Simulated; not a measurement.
# Angle-resolved view of the (100) face of fcc Pt (6-atom slab)

Aim: the bands that angle-resolved photoemission would see on the (100) face of fcc Pt (6-atom slab), and the vacuum level. Spin–orbit coupling is left out of the bands unless a step names it.

Method: DFT, PBEsol, plane-wave PAW, scalar-relativistic; PAW set soft_1.

Most raw output is cut from this account.

### 1. Set-up

The cell holds 6 atoms: 6 Pt. Cell: a = 2.773 Å, b = 3.922 Å, c = 25.805 Å, α = 90.0°, β = 90.0°, γ = 135.0°. It derives from Pt. How the cell was made: stoichiometric; both faces alike. Regions: L1, 1 atom (1 Pt); L2, 1 atom (1 Pt); L3, 1 atom (1 Pt); mid, 1 atom (1 Pt); rest, 2 atoms (2 Pt). Vacuum lies along c.

### 2. Relaxing the atoms

Levels and vacuum steps follow bond lengths, so the atoms are relaxed first. 2 atoms are held to stand for the bulk.

The input, input.yaml:

```yaml
crystal:
  lattice:
    - [2.7731313745, 0.0, 0.0]
    - [-2.7731313745, 2.7731313745, 0.0]
    - [0.0, 0.0, 25.8045]
  atoms:
    - { symbol: Pt, position: [1.0, 1.0, 0.689976554] }
    - { symbol: Pt, position: [1.0, 0.5, 0.613985933] }
    - { symbol: Pt, position: [1.0, 1.0, 0.537995311] }
    - { symbol: Pt, position: [1.0, 0.5, 0.462004689] }
    - { symbol: Pt, position: [1.0, 1.0, 0.386014067] }
    - { symbol: Pt, position: [1.0, 0.5, 0.310023446] }
kpoints:
  mp_grid: { grid: [16, 16, 1] }
scf:
  occupations: { method: fermi_dirac, width: 0.05 }
  n_extra_bands: 8
hamiltonian:
  xc: pbesol
  pseudopotentials: { kind: paw, paw: { folder: soft_1 }, xc_functional: pbe }
output:
  forces: true
  write_potential: true
  volumetric_format: []
relax:
  f_tol: 0.03
  max_steps: 45
  constraints: [{ sites: [2, 3] }]
```

On the command line:

```
> dft run input.yaml --threads 8 --pin off --max-ram 22528MiB --backend cpu --events-out ev --progress --plain --runs-dir out
```

Elapsed: 9.5 s, on 8 threads of AMD EPYC 9R14 (Zen 4), shared host; peak memory 1.1 GiB.

Relaxation path:

| step | energy less that of the first step (eV) | largest force component (eV/Å) |
| --- | --- | --- |
| 1 | 0.0000 | 0.4473 |
| 2 | 0.0190 | 0.6463 |
| 3 | -0.0294 | 0.0659 |
| 4 | -0.0299 | 0.0056 |

Relaxation step 2 was tried and not accepted.

Forces are held to the 16 operations that the run works with; a distortion that breaks them can't arise in this run.

The atoms that moved most (Å):

| atom | dx | dy | dz | length |
| --- | --- | --- | --- | --- |
| Pt6 | 0.000 | 0.000 | 0.075 | 0.075 |
| Pt1 | 0.000 | 0.000 | -0.075 | 0.075 |
| Pt5 | 0.000 | 0.000 | 0.014 | 0.014 |
| Pt2 | 0.000 | 0.000 | -0.014 | 0.014 |

The relaxed structure:

```xyz
6
Lattice="2.7731 0.0000 0.0000 -2.7731 2.7731 0.0000 0.0000 0.0000 25.8045" Properties=species:S:1:pos:R:3
Pt    0.0000    2.7731   17.7297
Pt    1.3866    1.3866   15.8299
Pt    0.0000    2.7731   13.8827
Pt    1.3866    1.3866   11.9218
Pt    0.0000    2.7731    9.9746
Pt    1.3866    1.3866    8.0748
```

Numbers from this step:

```
free energy               : -74310.1827 eV
energy at zero smearing   : -74310.1349 eV
smearing term TS          : 0.09547 eV
Fermi energy              : 7.405 eV
symmetry operations       : 16
work function, upper face : 5.798 eV
work function, lower face : 5.798 eV
```

The relaxation ends 5.0 meV an atom lower, with a largest force component of 0.0056 eV/Å on the free atoms.

### 3. Bands by layer

This is the main run. States are solved along the surface zone's path and weighed by where they lie along the normal, since photoemission sees the top layers.

The input, input.yaml:

```yaml
crystal:
  lattice:
    - [2.7731313745, 0.0, 0.0]
    - [-2.7731313745, 2.7731313745, 0.0]
    - [0.0, 0.0, 25.8045]
  atoms:
    - { symbol: Pt, position: [1.0, 1.0, 0.6870769762] }
    - { symbol: Pt, position: [1.0, 0.5, 0.6134532131] }
    - { symbol: Pt, position: [1.0, 1.0, 0.537995311] }
    - { symbol: Pt, position: [1.0, 0.5, 0.462004689] }
    - { symbol: Pt, position: [1.0, 1.0, 0.3865467869] }
    - { symbol: Pt, position: [1.0, 0.5, 0.3129230238] }
kpoints:
  mp_grid: { grid: [18, 18, 1] }
scf:
  occupations: { method: fermi_dirac, width: 0.05 }
  n_extra_bands: 8
hamiltonian:
  xc: pbesol
  pseudopotentials: { kind: paw, paw: { folder: soft_1 }, xc_functional: pbe }
output:
  forces: true
  write_potential: true
  volumetric_format: []
  dos:
    projected: true
    de: 0.05
    e_range: [-30, 12]
    method: { smearing: { sigma: 0.15, scheme: gaussian } }
  eigenstates:
    kpoints:
      - [0.5, 0.0, 0.0]
      - [0.45833333, 0.0, 0.0]
      - [0.41666667, 0.0, 0.0]
      - [0.375, 0.0, 0.0]
      - [0.33333333, 0.0, 0.0]
      - [0.29166667, 0.0, 0.0]
      # [... 29 more points ...]
      - [0.05555556, 0.05555556, 0.0]
      - [0.02777778, 0.02777778, 0.0]
    e_range: [-8.0, 4.0]
    unfold:
      supercell_matrix: [[1, 0, 0], [0, 1, 0], [0, 0, 1]]
      layers:
        axis: 3
        edges: [0.157912, 0.424275, 0.424375, 0.575624, 0.575724, 0.842088]
```

Run time: 5.7 s. Hardware: 8 threads; peak memory 1.2 GiB; 42 s of CPU time.

Numbers from this step:

- free energy: -74310.1829 eV
- energy at zero smearing: -74310.1345 eV
- smearing term TS: 0.09686 eV
- Fermi energy: 7.417 eV
- zero of energy: Fermi level
- share of occupied states in no projected shell: 0.0143 of the occupied states in the window
- DOS at the Fermi level: 11.40 states/eV/cell
- work function, upper face: 5.785 eV
- work function, lower face: 5.785 eV

A(k,E), total over k along the path and E. Zero: Fermi level.

Ten even steps from '_' (0.3 eV⁻¹) to '@' (8.2 eV⁻¹), each cell a mean:
```
________________________::==....______..________..________--
....__....____....______::::--..____....__..____....______::
==::................__..--::--::....__....__..........__::::
##++::::::::--====----::--::..::::::::::::::::--==------::--
####==::::--++##**==++**++====++====++**++==--++##**==++**++
++%%**----==++++++==--++++++====++++==--++====**++++====++++
--++%%==--++++++++++++==========++**========++++++++++++====
--==##**++**####****++----------++##==--==++**####****++----
==--++%%**++****%%##----....::--**##**----==++##**%%##----..
..::..##%%##**++==++++==========++::++++++++++++++==++++====
__..::::##++--====--++++++==++++::..::++**##++========++++++
....::..==**++==++++%%%%**++**==::------==****++==++**%%%%++
::::::--==**##++**%%@@@@%%%%**++==--==**++++####++**%%@@@@%%
__..--++------====--++**@@@@##**==--::--**++----====--++**@@
....--++++--::..::----====++**++========++++==::..::----====
--====++%%--::....::::::....::++========++++--::....::::::..
==--==****==::....::::......::==++++========--::....::::....
==++**++--==--..::------::::::--**##**++----==::..::------::
++**++::..::++======::......::====++****--::--++--====::....
++==::......::==--::..::--------::::::::--....--==--::..::--
--..__........::::....::------__________........::......----
____________..........::....______________..__......__..::..
```
Columns: k along the path (Å⁻¹) from 0 to 6.40 (not evenly spaced); rows upwards: E (eV) from -7.7 to 1.92.

A(k,E), top over k along the path and E. Zero: Fermi level.

Values in eV⁻¹, 12 rows by 16 columns, each cell a mean:
```
0.36 0.32 0.28 0.35 0.38 0.24 0.59 0.94 0.38 0.32 0.39 0.27 0.35 0.38 0.24 0.59
1.36 0.51 0.53 0.57 0.75 0.51 0.84 0.84 0.70 0.54 0.46 0.48 0.57 0.75 0.51 0.84
1.97 1.31 1.05 1.78 1.94 1.55 1.77 1.38 1.29 1.29 1.32 1.21 1.75 1.94 1.55 1.77
1.45 1.99 1.34 1.68 1.65 1.55 1.34 1.42 1.50 1.79 1.46 1.55 1.66 1.65 1.55 1.34
1.10 2.07 1.81 1.92 2.02 1.41 0.87 0.77 1.52 2.16 1.21 1.46 1.98 2.02 1.41 0.87
0.43 0.81 1.98 1.32 1.25 1.74 1.49 1.46 1.46 0.66 1.70 1.90 1.31 1.25 1.74 1.49
0.63 0.73 1.54 1.70 1.47 2.31 2.34 2.04 1.14 0.92 1.15 1.79 1.72 1.47 2.31 2.34
0.38 1.22 1.11 0.97 1.05 1.17 1.73 1.94 1.43 1.03 1.23 1.37 0.98 1.05 1.17 1.73
1.26 1.42 1.78 0.61 0.52 0.71 0.48 0.60 1.45 1.40 1.49 1.26 0.62 0.52 0.71 0.48
1.44 1.67 1.09 1.05 0.77 1.01 0.82 0.79 1.31 1.76 1.30 1.08 1.03 0.77 1.01 0.82
1.30 0.69 0.48 0.99 1.25 0.63 0.77 0.88 0.75 0.70 0.81 0.57 0.98 1.25 0.63 0.77
0.33 0.15 0.33 0.40 0.43 0.47 0.61 0.46 0.14 0.12 0.13 0.39 0.40 0.43 0.47 0.61
```
Columns: k along the path (Å⁻¹) from 0 to 6.40 (not evenly spaced); rows upwards: E (eV) from -7.7 to 1.92.

A(k,E), middle over k along the path and E. Zero: Fermi level.

Values in eV⁻¹, 12 rows by 16 columns, each cell a mean:
```
0.23 0.29 0.28 0.23 0.19 0.21 0.51 0.79 0.33 0.27 0.32 0.25 0.22 0.19 0.21 0.51
1.09 0.46 0.52 0.52 0.57 0.41 0.75 0.84 0.51 0.50 0.44 0.43 0.51 0.57 0.41 0.75
2.29 1.07 0.69 1.07 1.14 1.06 1.25 1.18 1.43 1.37 1.69 0.91 1.06 1.14 1.06 1.25
0.88 1.54 0.92 1.40 1.58 1.30 1.25 1.15 1.07 1.27 0.76 1.11 1.35 1.58 1.30 1.25
1.31 1.77 1.35 1.84 1.99 1.42 0.83 0.65 0.94 1.46 0.71 1.37 1.94 1.99 1.42 0.83
0.40 0.92 2.18 1.51 1.48 0.98 1.31 1.36 1.25 0.86 1.30 1.39 1.41 1.48 0.98 1.31
0.69 0.75 1.13 1.85 1.60 2.65 1.75 1.52 1.29 1.22 1.55 1.66 1.90 1.60 2.65 1.75
0.37 1.09 1.31 1.14 1.16 1.79 2.75 2.75 1.69 0.90 1.48 1.90 1.17 1.16 1.79 2.75
0.96 1.30 2.02 0.78 0.70 0.85 0.72 0.87 1.27 1.14 1.15 1.50 0.79 0.70 0.85 0.72
0.98 1.96 1.44 0.74 0.59 0.71 0.59 0.65 1.56 1.95 1.39 1.07 0.74 0.59 0.71 0.59
2.15 1.31 0.58 1.15 1.11 0.83 0.63 0.81 1.33 1.46 1.61 0.76 1.12 1.11 0.83 0.63
0.67 0.27 0.38 0.64 0.80 0.54 1.17 0.99 0.25 0.21 0.21 0.53 0.63 0.80 0.54 1.17
```
Columns: k along the path (Å⁻¹) from 0 to 6.40 (not evenly spaced); rows upwards: E (eV) from -7.7 to 1.92.

Peaks of A(k,E) at the labelled points: for each region the eleven nearest the zero at most, each over 6 % of that point's highest, and the highest may be left out; weight and spread sum the levels within three half widths or 0.3 eV, so near peaks share levels. Peaks of the spectral function, the first 40 of 160 rows:

| point | weight on | E (eV) | A (1/eV) | weight near the peak | rms spread of levels (eV) |
| --- | --- | --- | --- | --- | --- |
| (½,0) | total | -6.42 | 6.045 | 8 | 0.389 |
| (½,0) | total | -5.9 | 4.63 | 6 | 0.413 |
| (½,0) | total | -5.32 | 4.263 | 6 | 0.448 |
| (½,0) | total | -4.8 | 3.931 | 4 | 0.266 |
| (½,0) | total | -3.38 | 3.49 | 2 | 0 |
| (½,0) | total | -1.64 | 5.711 | 4 | 0.089 |
| (½,0) | total | -0.64 | 4.56 | 6 | 0.249 |
| (½,0) | total | -0.12 | 7.665 | 10 | 0.413 |
| (½,0) | total | 0.44 | 7.632 | 10 | 0.425 |
| (½,0) | total | 1 | 4.254 | 6 | 0.267 |
| (½,0) | top | -6.34 | 1.844 | 1.948 | 0.265 |
| (½,0) | top | -5.88 | 1.77 | 2.362 | 0.41 |
| (½,0) | top | -5.32 | 1.696 | 2.31 | 0.438 |
| (½,0) | top | -4.8 | 1.34 | 1.495 | 0.264 |
| (½,0) | top | -3.38 | 1.109 | 0.631 | 0 |
| (½,0) | top | -1.7 | 1.879 | 1.283 | 0.087 |
| (½,0) | top | -0.64 | 1.875 | 2.182 | 0.26 |
| (½,0) | top | -0.12 | 2.467 | 3.182 | 0.424 |
| (½,0) | top | 0.44 | 2.074 | 3.274 | 0.471 |
| (½,0) | top | 1 | 1.883 | 2 | 0.285 |
| (½,0) | middle | -6.94 | 2.241 | 2.283 | 0.219 |
| (½,0) | middle | -6.5 | 2.712 | 2.851 | 0.257 |
| (½,0) | middle | -5.32 | 0.871 | 1.379 | 0.46 |
| (½,0) | middle | -4.8 | 1.251 | 1.01 | 0.251 |
| (½,0) | middle | -3.38 | 1.269 | 0.737 | 0 |
| (½,0) | middle | -1.58 | 2.131 | 1.431 | 0.08 |
| (½,0) | middle | -0.12 | 2.731 | 3.634 | 0.334 |
| (½,0) | middle | 0.44 | 3.483 | 3.451 | 0.283 |
| Γ | total | -4.76 | 2.282 | 1 | 0 |
| Γ | total | -3.76 | 5.582 | 6 | 0.336 |
| Γ | total | -3.18 | 4.545 | 5 | 0.408 |
| Γ | total | -2.56 | 5.101 | 4 | 0.16 |
| Γ | total | -2.3 | 5.327 | 5 | 0.271 |
| Γ | total | -1.62 | 5.942 | 7 | 0.265 |
| Γ | total | -1.2 | 7.332 | 7 | 0.255 |
| Γ | total | -0.16 | 6.052 | 7 | 0.27 |
| Γ | total | 0.06 | 6.006 | 7 | 0.27 |
| Γ | total | 0.98 | 2.364 | 1 | 0 |
| Γ | total | 1.96 | 1.863 | 1 | 0 |
| Γ | top | -5.54 | 0.729 | 0.319 | 0 |

The DOS has structure finer than the step of the table below, so its rows give means over 0.5 eV, whole bins alone (the curve runs from -11.9 to 3.92 eV). Peaks (eV: height): total -4.67: 9.13, -3.48: 13.2, -2.17: 9.65, -0.07: 11.9; Pt 5d -3.48: 12.3, -2.17: 9.07, -0.97: 8.94, -0.07: 11.3; Pt 6s -7.08: 1.41, 1.12: 0.854, 2.92: 0.880, 3.73: 0.774; Pt 6p* -3.48: 0.299, -2.67: 0.245, 2.73: 0.868, 3.62: 0.842.

* holds the states left over by the projection beside any projected weight of its own. Table of DOS by E, zero at the Fermi level; means over each step; values in states/eV/cell:

| E (eV) | total | Pt 5d | Pt 6s | Pt 6p* |
| --- | --- | --- | --- | --- |
| -11.0 | 0 | 0 | 0 | 0 |
| -10.5 | 0.00150 | 0 | 0.00149 | 7.6e-6 |
| -10.0 | 0.145 | 4.5e-4 | 0.144 | 9.3e-4 |
| -9.5 | 0.263 | 0.00290 | 0.258 | 0.00263 |
| -9.0 | 0.462 | 0.0133 | 0.443 | 0.00657 |
| -8.5 | 0.593 | 0.0361 | 0.547 | 0.00986 |
| -8.0 | 0.762 | 0.101 | 0.647 | 0.0136 |
| -7.5 | 1.61 | 0.542 | 1.04 | 0.0244 |
| -7.0 | 3.44 | 2.07 | 1.34 | 0.0361 |
| -6.5 | 6.09 | 4.71 | 1.33 | 0.0530 |
| -6.0 | 7.48 | 6.39 | 1.02 | 0.0724 |
| -5.5 | 7.00 | 6.23 | 0.677 | 0.0937 |
| -5.0 | 6.55 | 6.18 | 0.241 | 0.123 |
| -4.5 | 7.87 | 7.41 | 0.327 | 0.140 |
| -4.0 | 8.23 | 7.66 | 0.400 | 0.167 |
| -3.5 | 11.9 | 11.2 | 0.517 | 0.263 |
| -3.0 | 7.61 | 7.13 | 0.318 | 0.161 |
| -2.5 | 8.71 | 8.13 | 0.364 | 0.211 |
| -2.0 | 8.91 | 8.39 | 0.372 | 0.151 |
| -1.5 | 8.60 | 8.10 | 0.346 | 0.151 |
| -1.0 | 9.13 | 8.56 | 0.387 | 0.179 |
| -0.5 | 8.79 | 8.24 | 0.419 | 0.129 |
| 0.0 | 10.5 | 9.93 | 0.465 | 0.106 |
| 0.5 | 3.96 | 3.32 | 0.510 | 0.130 |
| 1.0 | 2.10 | 1.15 | 0.686 | 0.257 |
| 1.5 | 1.59 | 0.635 | 0.655 | 0.298 |
| 2.0 | 1.72 | 0.594 | 0.724 | 0.401 |
| 2.5 | 1.78 | 0.473 | 0.732 | 0.574 |
| 3.0 | 1.79 | 0.386 | 0.718 | 0.689 |
| 3.5 | 1.58 | 0.274 | 0.634 | 0.669 |

This run's widths, added to any smearing of the DOS itself: Gaussian 0.3 eV, Lorentzian 0.1 eV. Table of intensity by binding energy, zero at the Fermi level; values in % of the maximum within 13 eV:

| binding energy (eV) | 21.2 eV | 60 eV | 1486.7 eV | 5414.7 eV | 9251.7 eV |
| --- | --- | --- | --- | --- | --- |
| -1.0 | 1.26 | 1.26 | 1.20 | 1.18 | 1.18 |
| -0.5 | 3.13 | 3.08 | 3.00 | 2.94 | 2.93 |
| 0.0 | 50.7 | 48.1 | 49.4 | 48.8 | 48.6 |
| 0.5 | 80.9 | 81.8 | 76.1 | 74.4 | 74.1 |
| 1.0 | 91.2 | 99.2 | 82.0 | 78.9 | 78.4 |
| 1.5 | 84.6 | 90.0 | 77.8 | 75.4 | 75.0 |
| 2.0 | 86.3 | 91.8 | 79.5 | 77.2 | 76.8 |
| 2.5 | 86.4 | 94.7 | 78.0 | 75.3 | 74.8 |
| 3.0 | 74.3 | 76.5 | 69.0 | 67.2 | 66.9 |
| 3.5 | 98.9 | 89.3 | 99.4 | 99.4 | 99.4 |
| 4.0 | 67.1 | 56.9 | 69.7 | 70.5 | 70.7 |
| 4.5 | 65.2 | 56.7 | 66.7 | 67.0 | 67.0 |
| 5.0 | 56.5 | 49.6 | 57.0 | 57.0 | 56.9 |
| 5.5 | 53.5 | 42.3 | 56.5 | 57.7 | 58.9 |
| 6.0 | 51.9 | 38.3 | 56.6 | 58.8 | 60.9 |
| 6.5 | 35.1 | 21.9 | 41.8 | 45.2 | 48.4 |
| 7.0 | 15.8 | 9.06 | 20.1 | 23.1 | 26.5 |
| 7.5 | 5.14 | 3.13 | 7.02 | 8.97 | 11.7 |
| 8.0 | 1.68 | 1.17 | 2.52 | 3.66 | 5.39 |
| 8.5 | 0.916 | 0.649 | 1.55 | 2.50 | 3.97 |
| 9.0 | 0.574 | 0.407 | 1.07 | 1.83 | 3.02 |
| 9.5 | 0.361 | 0.271 | 0.646 | 1.10 | 1.79 |
| 10.0 | 0.260 | 0.202 | 0.427 | 0.689 | 1.09 |
| 10.5 | 0.191 | 0.162 | 0.212 | 0.238 | 0.278 |
| 11.0 | 0.160 | 0.138 | 0.170 | 0.181 | 0.199 |
| 11.5 | - | 0.119 | 0.144 | 0.151 | 0.163 |

Maxima picked by a test of local sharpness, so broad peaks and shoulders can be missing; peaks within 0.45 eV of a curve's cut are left out. Valence peaks, by row:

| photon energy (eV) | binding energy (eV) | height (% of the maximum within 13 eV) | main shell | its share (%) |
| --- | --- | --- | --- | --- |
| 21.2 | 5.75 | 59.88 | Pt 5d | 99.31 |
| 21.2 | 4.7 | 69.88 | Pt 5d | 99.58 |
| 21.2 | 3.45 | 100 | Pt 5d | 99.52 |
| 21.2 | 2.25 | 89.44 | Pt 5d | 99.59 |
| 21.2 | 1.1 | 91.72 | Pt 5d | 99.6 |
| 21.2 | 0.3 | 86.05 | Pt 5d | 99.68 |
| 60 | 5.7 | 46.55 | Pt 5d | 99.78 |
| 60 | 4.7 | 62.07 | Pt 5d | 99.93 |
| 60 | 3.4 | 91.78 | Pt 5d | 99.93 |
| 60 | 2.35 | 96.47 | Pt 5d | 99.94 |
| 60 | 1.1 | 100 | Pt 5d | 99.94 |
| 60 | 0.3 | 84.21 | Pt 5d | 99.94 |
| 1487 | 5.75 | 63.63 | Pt 5d | 97.83 |
| 1487 | 4.65 | 70.42 | Pt 5d | 99.31 |
| 1487 | 3.5 | 100 | Pt 5d | 99.21 |
| 1487 | 2.2 | 82.18 | Pt 5d | 99.24 |
| 1487 | 1.1 | 82.58 | Pt 5d | 99.25 |
| 1487 | 0.25 | 82.68 | Pt 5d | 99.31 |
| 5415 | 5.75 | 65.26 | Pt 5d | 95.51 |
| 5415 | 4.65 | 70.41 | Pt 5d | 98.49 |
| 5415 | 3.5 | 100 | Pt 5d | 98.23 |
| 5415 | 2.2 | 79.73 | Pt 5d | 98.33 |
| 5415 | 1.1 | 79.47 | Pt 5d | 98.35 |
| 5415 | 0.25 | 81.31 | Pt 5d | 98.52 |
| 9252 | 5.75 | 66.92 | Pt 5d | 91.88 |
| 9252 | 4.65 | 70.26 | Pt 5d | 97.21 |
| 9252 | 3.5 | 100 | Pt 5d | 96.74 |
| 9252 | 2.2 | 79.27 | Pt 5d | 96.91 |
| 9252 | 1.15 | 78.87 | Pt 5d | 96.94 |
| 9252 | 0.25 | 80.9 | Pt 5d | 97.26 |

The planar mean, electrostatic potential oscillates, so the rows of the table below give means over windows of 1.94 Å about each position, cut where the curve ends. Its maxima inside the range that stand out by 2 % of the span (Å: eV): 9.0: -3.53, 10.9: -3.30, 12.9: -2.90, 14.9: -3.30, 16.8: -3.53. Its minima: 8.0: -19.3, 10.0: -19.7, 11.9: -19.8, 13.9: -19.8, 15.8: -19.7, 17.8: -19.3.

From the Fermi level. Planar mean, electrostatic potential against z; means over each step:

| z (Å) | planar mean, electrostatic potential (eV) |
| --- | --- |
| 0.97 | 5.78 |
| 2.91 | 5.78 |
| 4.85 | 5.76 |
| 6.79 | 0.613 |
| 8.73 | -12.3 |
| 10.67 | -12.2 |
| 12.61 | -12.0 |
| 14.55 | -12.2 |
| 16.49 | -12.5 |
| 18.43 | -6.53 |
| 20.37 | 5.68 |
| 22.31 | 5.78 |
| 24.25 | 5.78 |

Shapes are the site's partial DOS without matrix elements, which overweights lines from ligand s bands. The intensity, Pt L-beta5 by emission energy less the core level's binding energy, zero at the Fermi level; read off at these points:

| emission energy less the core level's binding energy (eV) | intensity, Pt L-beta5 (% of the unpolarised maximum) |
| --- | --- |
| -11.50 | 15.1 |
| -11.00 | 17.2 |
| -10.50 | 19.7 |
| -10.00 | 22.7 |
| -9.50 | 26.4 |
| -9.00 | 30.9 |
| -8.50 | 36.2 |
| -8.00 | 42.5 |
| -7.50 | 49.8 |
| -7.00 | 57.6 |
| -6.50 | 65.8 |
| -6.00 | 73.7 |
| -5.50 | 81.1 |
| -5.00 | 87.6 |
| -4.50 | 92.9 |
| -4.00 | 96.8 |
| -3.50 | 99.2 |
| -3.08 | 100.0 |
| -3.00 | 100.0 |
| -2.50 | 99.0 |
| -2.00 | 96.3 |
| -1.50 | 91.8 |
| -1.00 | 85.6 |
| -0.50 | 78.0 |
| 0.00 | 69.3 |
| 0.50 | 60.2 |
| 1.00 | 51.5 |

The spectra weight each projected shell by its atomic cross section (Dirac–Hartree–Slater) and angular factor, for linear light with the analyser at 0° from the polarisation. Broadening, on top of any smearing of the DOS itself: a Gaussian of 0.3 eV and a Lorentzian of 0.1 eV plus 0 times the binding energy (full widths), Fermi edge at 300 K. Each atom is damped by exp[−depth/(λ cos θ)], θ = 75° from the normal, λ from the universal curve. Curves are cut 10 eV under the photon energy, above any shell that the free atom's threshold puts out of reach, or at the lower edge of the window: 11.2 eV at 21.2 eV, 11.9 eV at 60 eV, 11.9 eV at 1486.7 eV, 11.9 eV at 5414.7 eV and 11.9 eV at 9251.7 eV. A star in tables and legends marks shells that hold the states left over by the projection (1.4 % of the filled ones), a stand-in for orbitals that the files don't project on. Dipole terms alone, which is rough above 3 keV; no background, satellites or final-state effects.

How the area divides among the shells (%):

| shell | 21.2 eV | 60 eV | 1486.7 eV | 5414.7 eV | 9251.7 eV |
| --- | --- | --- | --- | --- | --- |
| Pt 6s | 0.3 | 0.1 | 1.6 | 3.5 | 6.4 |
| Pt 5d | 99.4 | 99.9 | 98.4 | 96.4 | 93.3 |

(Part 1 of 2 ends here.)

[Logs are printed without paths, hosts, clocks, repeated set-up lines and the standing remarks that a program may print on its own settings, such as how far it seeks lower states.]

[Hosts, paths, dates, database ids (printed as entryN), source tags and the programs' standing remarks are cut or masked in the printed files.]

[Maps of the electrostatic potential energy from the program leave out the sawtooth potential of an applied field or a dipole correction, so their vacuum need not be flat; work functions include it.]
